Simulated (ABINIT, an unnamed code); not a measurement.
**MgTl (Pm-3m): from the cell to the phonon bands**

How does MgTl (Pm-3m) vibrate, and is this structure a minimum?

Program: ABINIT 10.8.3. Level of theory: DFT LDA, scalar-relativistic, plane waves, HGH norm-conserving pseudopotentials. Results are calculated unless marked as measured.

The database entry behind the starting cell differs from later determinations by our own check (0.1 to 0.3 % short, probably kX units), so it need not match the best structure at ambient conditions.

### 1. Starting point

Symmetry: Pm-3m, No. 221, cubic system. Conventional cell: a = 3.570 Å, b = 3.570 Å, c = 3.570 Å, α = 90.00°, β = 90.00°, γ = 90.00°. Nearest to Mg lie 8 Tl at 3.09 Å. Tl has 8 Mg at 3.09 Å nearest. Farther neighbours are not listed.

### 2. Relaxing the cell and atoms

The harmonic expansion needs vanishing forces, and a free crystal bears no stress, so cell and atoms are brought to rest. Stress is more sensitive to the basis than forces are: the last 3 Ha under the cutoff are smoothed with ecutsm, and the cutoff is raised above that of the later runs.

The starting cell comes from a relaxation made beforehand in the unnamed code (LDA, PseudoDojo NC).

relax.abi

```
# relaxation
ionmov 2
optcell 2
dilatmx 1.08
ntime 40
tolmxf 1.0d-05
tolvrs 1.0d-14
prtwf 0
prtden 0
chksymtnons 0

# basis, mesh and filling
ecut 38.0
ecutsm 3.0
ixc 7
ngkpt 10 10 10
nshiftk 1
shiftk 0.0 0.0 0.0
istwfk *1
occopt 6
tsmear 0.01
nband 8
nstep 100
diemac 1000000.0
prtebands 0
prtgsr 0
useylm 1

# cell and atoms
acell 3*1.0 Angstrom
rprim 
    3.569997529 0.0 0.0
    0.0 3.569997529 0.0
    0.0 0.0 3.569997529
ntypat 2
znucl 12 81
natom 2
typat 1 2
xred 
    0.0 0.0 0.0
    0.5 0.5 0.5
pp_dirpath "./pseudo"
pseudos "Mg.hgh, Tl.hgh"
```

Run with:

```sh
$ OMP_NUM_THREADS=1 mpirun -n 4 abinit relax.abi > relax.log
```

Numbers of over 12 decimals in the logs are rounded to 6 here.

relax.abo, the main output file:

```text
[banners, grids, parts of the stress and lines that vanish by symmetry left out]
- input  file    -> relax.abi
- output file    -> relax.abo
- root for input  files -> relaxi
[...]
Symmetries : space group Pm -3 m (#221); Bravais cP (primitive cubic)
[...]
mpw =        4385          nfft =       91125          nkpt =          56
[...]
== DATASET  1 ==================================================================
[...]
cutoff_energies: {ecut:  38.0, pawecutdg:  -1.0, }
[...]
Exchange-correlation functional for the present dataset will be:
  LDA: Perdew-Wang 92 LSD fit to Ceperley-Alder data - ixc=7
[...]
ETOT  1  -3.065321    -3.065E+00 3.155E-02 1.332E+02
 ETOT  2  -3.080704    -1.538E-02 4.448E-04 1.161E+01
 ETOT  3  -3.081329    -6.245E-04 7.625E-05 2.474E-02
 ETOT  4  -3.081330    -7.779E-07 2.291E-05 6.029E-04
 ETOT  5  -3.081330    -2.304E-08 2.272E-06 2.160E-05
[...]
At SCF step   10       vres2   =  1.34E-16 < tolvrs=  1.00E-14 =>converged.
[...]
sigma(1 1)=  9.57030700E-05  sigma(3 2)=  0.00000000E+00
  sigma(2 2)=  9.57030700E-05  sigma(3 1)=  0.00000000E+00
  sigma(3 3)=  9.57030700E-05  sigma(2 1)=  0.00000000E+00
[...]
convergence: {deltae: -1.465E-14, res2:  1.342E-16, residm:  3.570E-09, diffor: null, }
etotal    :  -3.08132960E+00
[...]
ETOT  1  -3.081569    -3.082E+00 3.404E-08 5.734E-03
[...]
At SCF step    7       vres2   =  1.60E-15 < tolvrs=  1.00E-14 =>converged.
[...]
sigma(1 1)=  8.58832924E-05  sigma(3 2)=  0.00000000E+00
  sigma(2 2)=  8.58832924E-05  sigma(3 1)=  0.00000000E+00
  sigma(3 3)=  8.58832924E-05  sigma(2 1)=  0.00000000E+00
[...]
convergence: {deltae: -6.350E-14, res2:  1.596E-15, residm:  4.759E-13, diffor: null, }
etotal    :  -3.08156914E+00
[...]
ETOT  1  -3.082393    -3.082E+00 9.964E-04 3.175E-01
[...]
At SCF step    8       vres2   =  5.02E-16 < tolvrs=  1.00E-14 =>converged.
[...]
sigma(1 1)= -1.10044951E-05  sigma(3 2)=  0.00000000E+00
  sigma(2 2)= -1.10044951E-05  sigma(3 1)=  0.00000000E+00
  sigma(3 3)= -1.10044951E-05  sigma(2 1)=  0.00000000E+00
[...]
convergence: {deltae:  1.421E-14, res2:  5.020E-16, residm:  2.145E-13, diffor: null, }
etotal    :  -3.08241063E+00
[...]
ETOT  1  -3.082421    -3.082E+00 5.300E-09 3.677E-03
[...]
At SCF step    7       vres2   =  2.00E-15 < tolvrs=  1.00E-14 =>converged.
[...]
sigma(1 1)=  9.99991243E-07  sigma(3 2)=  0.00000000E+00
  sigma(2 2)=  9.99991243E-07  sigma(3 1)=  0.00000000E+00
  sigma(3 3)=  9.99991243E-07  sigma(2 1)=  0.00000000E+00
[...]
convergence: {deltae:  3.109E-14, res2:  2.004E-15, residm:  3.769E-15, diffor: null, }
etotal    :  -3.08242137E+00
[...]
ETOT  1  -3.082421    -3.082E+00 2.277E-09 2.583E-05
[...]
ETOT  5  -3.082421    -9.104E-14 2.026E-15 3.330E-13
 ETOT  6  -3.082421     1.199E-14 2.365E-15 1.667E-15
 At SCF step    6       vres2   =  1.67E-15 < tolvrs=  1.00E-14 =>converged.
[...]
sigma(1 1)=  9.84699448E-09  sigma(3 2)=  0.00000000E+00
  sigma(2 2)=  9.84699448E-09  sigma(3 1)=  0.00000000E+00
  sigma(3 3)=  9.84699448E-09  sigma(2 1)=  0.00000000E+00
[...]
convergence: {deltae:  1.199E-14, res2:  1.667E-15, residm:  2.365E-15, diffor: null, }
etotal    :  -3.08242146E+00
[...]
At Broyd/MD step   5, gradients are converged :
[...]
sigma(1 1)=  9.84699448E-09  sigma(3 2)=  0.00000000E+00
  sigma(2 2)=  9.84699448E-09  sigma(3 1)=  0.00000000E+00
  sigma(3 3)=  9.84699448E-09  sigma(2 1)=  0.00000000E+00
[...]
- sigma(1 1)=  2.89708580E-04  sigma(3 2)=  0.00000000E+00
- sigma(2 2)=  2.89708580E-04  sigma(3 1)=  0.00000000E+00
- sigma(3 3)=  2.89708580E-04  sigma(2 1)=  0.00000000E+00
[...]
fcart     -0.0000000000E+00 -0.0000000000E+00 -0.0000000000E+00
           strten      9.8469944792E-09  9.8469944788E-09  9.8469944790E-09
================================================================================

[key lines of the parts left out:]
pressure_GPa:  -2.8971E-04
Total energy (etotal) [Ha]= -3.08242146019893E+00
```

Elapsed: 22 s, on 4 MPI ranks of AMD EPYC 9R45, shared host; 89 s of CPU time.

The steps of the relaxation:

| step | energy less that of the first step (eV) | largest force (eV/Å) | volume (Å³) |
| --- | --- | --- | --- |
| 1 | 0.0000 | 0.0000 | 45.50 |
| 2 | -0.0065 | 0.0000 | 45.11 |
| 3 | -0.0294 | 0.0000 | 42.04 |
| 4 | -0.0297 | 0.0000 | 42.36 |
| 5 | -0.0297 | 0.0000 | 42.33 |

| conventional cell, symmetrised | before | after | change |
| --- | --- | --- | --- |
| a (Å) | 3.570 | 3.485 | -2.4 % |
| b (Å) | 3.570 | 3.485 | -2.4 % |
| c (Å) | 3.570 | 3.485 | -2.4 % |
| volume (Å³/atom) | 22.75 | 21.17 | -7.0 % |

The relaxed structure:

```cif
data_structure
_symmetry_space_group_name_H-M 'P 1'
_symmetry_Int_Tables_number 1
_cell_length_a 3.4852
_cell_length_b 3.4852
_cell_length_c 3.4852
_cell_angle_alpha 90.000
_cell_angle_beta 90.000
_cell_angle_gamma 90.000
_cell_volume 42.33
loop_
_atom_site_label
_atom_site_type_symbol
_atom_site_fract_x
_atom_site_fract_y
_atom_site_fract_z
_atom_site_occupancy
Mg1 Mg 0.00000 0.00000 0.00000 1
Tl2 Tl 0.50000 0.50000 0.50000 1
```

This step gave:

```yaml
volume_per_atom: 21.17 Å³
pressure: -2.90e-4 GPa
gap_on_the_k_mesh: 0 eV
```

The volume changes by -7.0 % from the cell with which this run began.

### 3. Self-consistent run for the response

The response is built on these wavefunctions, so the potential is converged far more tightly than an energy would need. Occupations are smeared.

gs.abi

```
# ground state
tolvrs 1.0d-16
prtden 1
prtwf 1

# basis, mesh and filling
ecut 30.0
ixc 7
ngkpt 10 10 10
nshiftk 1
shiftk 0.0 0.0 0.0
istwfk *1
occopt 6
tsmear 0.01
nband 8
nstep 100
diemac 1000000.0
prtebands 0
prtgsr 0
useylm 1

# cell and atoms
acell 3*1.0 Angstrom
rprim 
    3.485161366 0.0 0.0
    0.0 3.485161366 0.0
    0.0 0.0 3.485161366
ntypat 2
znucl 12 81
natom 2
typat 1 2
xred 
    0.0 0.0 0.0
    0.5 0.5 0.5
pp_dirpath "./pseudo"
pseudos "Mg.hgh, Tl.hgh"
```

Run with:

```sh
$ OMP_NUM_THREADS=1 mpirun -n 4 abinit gs.abi > gs.log
```

gs.abo, the main output file:

```text
[banners, grids, parts of the stress and lines that vanish by symmetry left out]
- input  file    -> gs.abi
- output file    -> gs.abo
- root for input  files -> gsi
[...]
Symmetries : space group Pm -3 m (#221); Bravais cP (primitive cubic)
[...]
mpw =        2284          nfft =       46656          nkpt =          56
[...]
== DATASET  1 ==================================================================
[...]
cutoff_energies: {ecut:  30.0, pawecutdg:  -1.0, }
[...]
Exchange-correlation functional for the present dataset will be:
  LDA: Perdew-Wang 92 LSD fit to Ceperley-Alder data - ixc=7
[...]
ETOT  1  -3.067781    -3.068E+00 2.126E-02 6.325E+01
 ETOT  2  -3.081906    -1.413E-02 5.003E-04 5.230E+00
 ETOT  3  -3.082421    -5.149E-04 1.982E-04 1.323E-02
 ETOT  4  -3.082421    -8.657E-07 1.577E-04 2.583E-04
 ETOT  5  -3.082421    -1.601E-08 8.522E-05 8.004E-06
[...]
ETOT  9  -3.082421    -4.441E-16 9.673E-06 5.317E-15
 ETOT 10  -3.082421    -3.375E-14 1.074E-05 5.900E-17
 At SCF step   10       vres2   =  5.90E-17 < tolvrs=  1.00E-16 =>converged.
[...]
sigma(1 1)=  1.04282526E-08  sigma(3 2)=  0.00000000E+00
  sigma(2 2)=  1.04282526E-08  sigma(3 1)=  0.00000000E+00
  sigma(3 3)=  1.04282526E-08  sigma(2 1)=  0.00000000E+00
[...]
convergence: {deltae: -3.375E-14, res2:  5.900E-17, residm:  1.074E-05, diffor: null, }
etotal    :  -3.08242144E+00
[...]
sigma(1 1)=  1.04282526E-08  sigma(3 2)=  0.00000000E+00
  sigma(2 2)=  1.04282526E-08  sigma(3 1)=  0.00000000E+00
  sigma(3 3)=  1.04282526E-08  sigma(2 1)=  0.00000000E+00
[...]
- sigma(1 1)=  3.06809785E-04  sigma(3 2)=  0.00000000E+00
- sigma(2 2)=  3.06809785E-04  sigma(3 1)=  0.00000000E+00
- sigma(3 3)=  3.06809785E-04  sigma(2 1)=  0.00000000E+00
[...]
fcart     -0.0000000000E+00 -0.0000000000E+00 -0.0000000000E+00
           strten      1.0428252616E-08  1.0428252616E-08  1.0428252616E-08
================================================================================

[key lines of the parts left out:]
pressure_GPa:  -3.0681E-04
```

Run time: 4 s. Hardware: 4 MPI ranks; 15 s of CPU time.

This step gave:

- pressure: -3.07e-4 GPa

The cell stands at -3.1e-4 GPa, close enough for phonons.

### 4. Zone-centre response

At q = 0 one unit cell holds all displacements. The response is solved for single atoms along the cell's directions, and symmetry skips those that follow from others. The crystal is treated as a metal, which screens a static field, so no field response is asked.

dfpt_gamma.abi

```

# common to the responses
getwfk_filepath "gso_WFK"
kptopt 2
nqpt 1
qpt 0.0 0.0 0.0
asr 0
chneut 0

# displacements
rfphon 1
rfatpol 1 2
rfdir 1 1 1
tolvrs 1.0d-10
prtwf 0
prtpot 1

# basis, mesh and filling
ecut 30.0
ixc 7
ngkpt 10 10 10
nshiftk 1
shiftk 0.0 0.0 0.0
istwfk *1
occopt 6
tsmear 0.01
nband 8
nstep 100
diemac 1000000.0
prtebands 0
prtgsr 0
useylm 1

# cell and atoms
acell 3*1.0 Angstrom
rprim 
    3.485161366 0.0 0.0
    0.0 3.485161366 0.0
    0.0 0.0 3.485161366
ntypat 2
znucl 12 81
natom 2
typat 1 2
xred 
    0.0 0.0 0.0
    0.5 0.5 0.5
pp_dirpath "./pseudo"
pseudos "Mg.hgh, Tl.hgh"
```

Run with:

```sh
$ OMP_NUM_THREADS=1 mpirun -n 4 abinit dfpt_gamma.abi > dfpt_gamma.log
```

dfpt_gamma.abo, the main output file:

```text
[banners, grids, parts of the stress and lines that vanish by symmetry left out]
- input  file    -> dfpt_gamma.abi
- output file    -> dfpt_gamma.abo
- root for input  files -> dfpt_gammai
- root for output files -> dfpt_gammao

 Symmetries : space group Pm -3 m (#221); Bravais cP (primitive cubic)
================================================================================
 Values of the parameters that define the memory need of the present run (RF).
     intxc =       0      iscf =       7    lmnmax =      14     lnmax =       6
     mgfft =      36  mpssoang =       3    mqgrid =    3001     natom =       2
  nloc_mem =       1    nspden =       1   nspinor =       1    nsppol =       1
      nsym =      48    n1xccc =       0    ntypat =       2    occopt =       6
   xclevel =       1
-    mband =           8        mffmem =           1         mkmem =         126
-   mkqmem =         126        mk1mem =         126           mpw =        2284
      nfft =       46656          nkpt =         504
- my_mband =           8
================================================================================
================================================================================

--------------------------------------------------------------------------------
------------- Echo of variables that govern the present computation ------------
--------------------------------------------------------------------------------
-
- outvars: echo of selected default values
-   iomode0 =  0 , fftalg0 =312 , wfoptalg0 =  0
-
- outvars: echo of global parameters not present in the input file
-  max_nthreads =    1
-
 -outvars: echo values of preprocessed input variables
 [... echo left out ...]
================================================================================

 chkinp: Checking input parameters for consistency.

[...]
== DATASET  1 ==================================================================
-   mpi_nproc: 4, omp_nthreads: 1 (-1 if OMP is not activated)

--- !DatasetInfo
iteration_state: {dtset: 1, }
dimensions: {natom: 2, nkpt: 504, mband: 8, nsppol: 1, nspinor: 1, nspden: 1, mpw: 2284, }
cutoff_energies: {ecut:  30.0, pawecutdg:  -1.0, }
electrons: {nelect:   5.00000000E+00, charge:   0.00000000E+00, occopt:   6.00000000E+00, tsmear:   1.00000000E-02, }
meta: {optdriver: 1, rfphon: 1, }
...

 mkfilename: getwfk from: gso_WFK

 Exchange-correlation functional for the present dataset will be:
  LDA: Perdew-Wang 92 LSD fit to Ceperley-Alder data - ixc=7
 Citation for XC functional:
  J.P.Perdew and Y.Wang, PRB 45, 13244 (1992)

 Real(R)+Recip(G) space primitive vectors, cartesian coordinates (Bohr,Bohr^-1):
 R(1)=  6.5860005  0.0000000  0.0000000  G(1)=  0.1518372  0.0000000  0.0000000
 R(2)=  0.0000000  6.5860005  0.0000000  G(2)=  0.0000000  0.1518372  0.0000000
 R(3)=  0.0000000  0.0000000  6.5860005  G(3)=  0.0000000  0.0000000  0.1518372
 Unit cell volume ucvol=  2.8567042E+02 bohr^3
 Angles (23,13,12)=  9.00000000E+01  9.00000000E+01  9.00000000E+01 degrees
 setup1 : take into account q-point for computing boxcut.

 getcut: wavevector=  0.0000  0.0000  0.0000  ngfft=  36  36  36
         ecut(hartree)=     30.000   => boxcut(ratio)=   2.21695

 getcut : COMMENT -
  Note that boxcut > 2.2 ; recall that boxcut=Gcut(box)/Gcut(sphere) = 2
  is sufficient for exact treatment of convolution.
  Such a large boxcut is a waste : you could raise ecut
  e.g. ecut=   36.861351 Hartrees makes boxcut=2

--- Pseudopotential description ------------------------------------------------
- pspini: atom type   1  psp file is ./pseudo/Mg.hgh

- pspini: atom type   2  psp file is ./pseudo/Tl.hgh

  -2.26963728E+01                                ecore*ucvol(ha*bohr**3)
--------------------------------------------------------------------------------

 ==>  initialize data related to q vector <==

 The list of irreducible perturbations for this q vector is:
    1)    idir= 1    ipert=   1
    2)    idir= 1    ipert=   2

[...]
The perturbation idir=   2  ipert=   1 is
 symmetric of a previously calculated perturbation.
 So, its SCF calculation is not needed.

 The perturbation idir=   3  ipert=   1 is
 symmetric of a previously calculated perturbation.
 So, its SCF calculation is not needed.

 The perturbation idir=   2  ipert=   2 is
 symmetric of a previously calculated perturbation.
 So, its SCF calculation is not needed.

 The perturbation idir=   3  ipert=   2 is
 symmetric of a previously calculated perturbation.
 So, its SCF calculation is not needed.

--------------------------------------------------------------------------------
 Perturbation wavevector (in red.coord.)   0.000000  0.000000  0.000000
 Perturbation : displacement of atom   1   along direction   1
 Found     8 symmetries that leave the perturbation invariant.

[...]
dfpt_looppert : total number of electrons, from k and k+q
  fully or partially occupied states are    5.000000E+00 and    5.000000E+00.
 Initialisation of the first-order wave-functions :
  ireadwf=   0

--- !BeginCycle
iteration_state: {dtset: 1, }
solver: {iscf: 7, nstep: 100, nline: 4, wfoptalg: 0, }
tolerances: {tolvrs: 1.00E-10, }
...

     iter   2DEtotal(Ha)        deltaE(Ha) residm    vres2
-ETOT  1   1.277478     -5.919E+00 1.166E-01 1.703E+03
 ETOT  2  0.936678     -3.408E-01 4.081E-03 6.930E+01
 ETOT  3  0.921715     -1.496E-02 1.680E-04 3.688E-01
 ETOT  4  0.921626     -8.955E-05 3.123E-06 2.436E-03
 ETOT  5  0.921625     -5.603E-07 3.504E-08 7.368E-06
[...]
At SCF step    8       vres2   =  3.06E-12 < tolvrs=  1.00E-10 =>converged.
[...]
Mean square residual over all n,k,spin=   99.464E-18; max=  16.107E-15

 Thirteen components of 2nd-order total energy (hartree) are
 1,2,3: 0th-order hamiltonian combined with 1st-order wavefunctions
     kin0=   7.05103916E+00 eigvalue=  -2.81613198E-01  local=  -4.30044022E+00
 4,5,6: 1st-order hamiltonian combined with 1st and 0th-order wfs
 loc psp =   5.63995912E+00  Hartree=   6.95753389E-01     xc=  -5.24814721E-01
 note that "loc psp" includes a xc core correction that could be resolved
 7,8,9: eventually, occupation + non-local contributions
    edocc=   4.94423499E-01     enl0=   3.14087521E+00   enl1=  -1.81904054E+01
 1-9 gives the relaxation energy (to be shifted if some occ is /=2.0)
   erelax=  -6.27522315E+00
 10,11,12 Non-relaxation  contributions : frozen-wavefunctions and Ewald
 fr.local=  -8.43424598E+00 fr.nonlo=   1.18150087E+01  Ewald=   3.81608554E+00
 13,14 Frozen wf xc core corrections (1) and (2)
 frxc 1  =   0.00000000E+00  frxc 2 =   0.00000000E+00
 Resulting in :
 2DEtotal=    0.9216251287E+00 Ha. Also 2DEtotal=    0.250786973514E+02 eV
    (2DErelax=   -6.2752231537E+00 Ha. 2DEnonrelax=    7.1968482824E+00 Ha)
    (  non-var. 2DEtotal :    9.2162514852E-01 Ha)

[...]
Perturbation wavevector (in red.coord.)   0.000000  0.000000  0.000000
 Perturbation : displacement of atom   2   along direction   1
 Found     8 symmetries that leave the perturbation invariant.

--------------------------------------------------------------------------------

--------------------------------------------------------------------------------

 dfpt_looppert : total number of electrons, from k and k+q
  fully or partially occupied states are    5.000000E+00 and    5.000000E+00.
 Initialisation of the first-order wave-functions :
  ireadwf=   0

--- !BeginCycle
iteration_state: {dtset: 1, }
solver: {iscf: 7, nstep: 100, nline: 4, wfoptalg: 0, }
tolerances: {tolvrs: 1.00E-10, }
...

     iter   2DEtotal(Ha)        deltaE(Ha) residm    vres2
-ETOT  1   2.631668     -1.941E+01 1.855E-01 7.121E+03
[...]
ETOT  7  0.921623     -7.438E-11 4.522E-12 1.534E-09
 ETOT  8  0.921623     -2.807E-13 1.985E-14 8.784E-12

 At SCF step    8       vres2   =  8.78E-12 < tolvrs=  1.00E-10 =>converged.
[...]
Mean square residual over all n,k,spin=   21.636E-17; max=  19.848E-15

 Thirteen components of 2nd-order total energy (hartree) are
 1,2,3: 0th-order hamiltonian combined with 1st-order wavefunctions
     kin0=   2.37370983E+01 eigvalue=  -1.02186846E-01  local=  -1.19087216E+01
 4,5,6: 1st-order hamiltonian combined with 1st and 0th-order wfs
 loc psp =   5.32546818E+00  Hartree=   3.76688255E+00     xc=  -2.68919540E+00
 note that "loc psp" includes a xc core correction that could be resolved
 7,8,9: eventually, occupation + non-local contributions
    edocc=   3.52028713E+00     enl0=   4.80019253E+00   enl1=  -4.75741819E+01
 1-9 gives the relaxation energy (to be shifted if some occ is /=2.0)
   erelax=  -2.11243570E+01
 10,11,12 Non-relaxation  contributions : frozen-wavefunctions and Ewald
 fr.local=  -6.41502860E+00 fr.nonlo=   2.46449226E+01  Ewald=   3.81608554E+00
 13,14 Frozen wf xc core corrections (1) and (2)
 frxc 1  =   0.00000000E+00  frxc 2 =   0.00000000E+00
 Resulting in :
 2DEtotal=    0.9216225582E+00 Ha. Also 2DEtotal=    0.250786274042E+02 eV
    (2DErelax=   -2.1124356996E+01 Ha. 2DEnonrelax=    2.2045979554E+01 Ha)
    (  non-var. 2DEtotal :    9.2162270861E-01 Ha)

[...]
---- first-order wavefunction calculations are completed ----

 ==> Compute Derivative Database <==

 [... matrices left out ...]
  Phonon wavevector (reduced coordinates) :  0.00000  0.00000  0.00000
 Phonon energies in Hartree :
  -1.158056E-06 -1.158055E-06 -1.158053E-06  7.325332E-04  7.325332E-04
   7.325332E-04
 Phonon frequencies in cm-1    :
- -2.541639E-01 -2.541638E-01 -2.541632E-01  1.607724E+02  1.607724E+02
-  1.607724E+02

== END DATASET(S) ==============================================================
================================================================================

 -outvars: echo values of variables after computation
            acell      1.8897261259E+00  1.8897261259E+00  1.8897261259E+00 Bohr
           etotal      9.2162255820E-01
            fcart      0.0000000000E+00  0.0000000000E+00  0.0000000000E+00
           strten      0.0000000000E+00  0.0000000000E+00  0.0000000000E+00
================================================================================
```

Run time: 11 s. Hardware: 4 MPI ranks; 44 s of CPU time.

This step gave:

```yaml
largest_acoustic_frequency_at_the_zone_centre_before_the_sum_rule: -0.25 cm⁻¹
highest_optical_zone_centre_mode_no_lo_to_term: 160.8 cm⁻¹
lowest_optical_zone_centre_mode: 160.8 cm⁻¹
```

The acoustic modes at Γ come out as far as 0.2 cm⁻¹ from zero, where they should vanish, a small numerical error.

(Part 1 of 3 ends here.)

[Host names and launcher messages were left out of these logs when they were recorded.]

[Logs are printed without paths, hosts, clocks, repeated set-up lines and the standing remarks that a program may print on its own settings, such as how far it seeks lower states.]

[Hosts, paths, dates, database ids (printed as entryN), source tags and the programs' standing remarks are cut or masked in the printed files.]
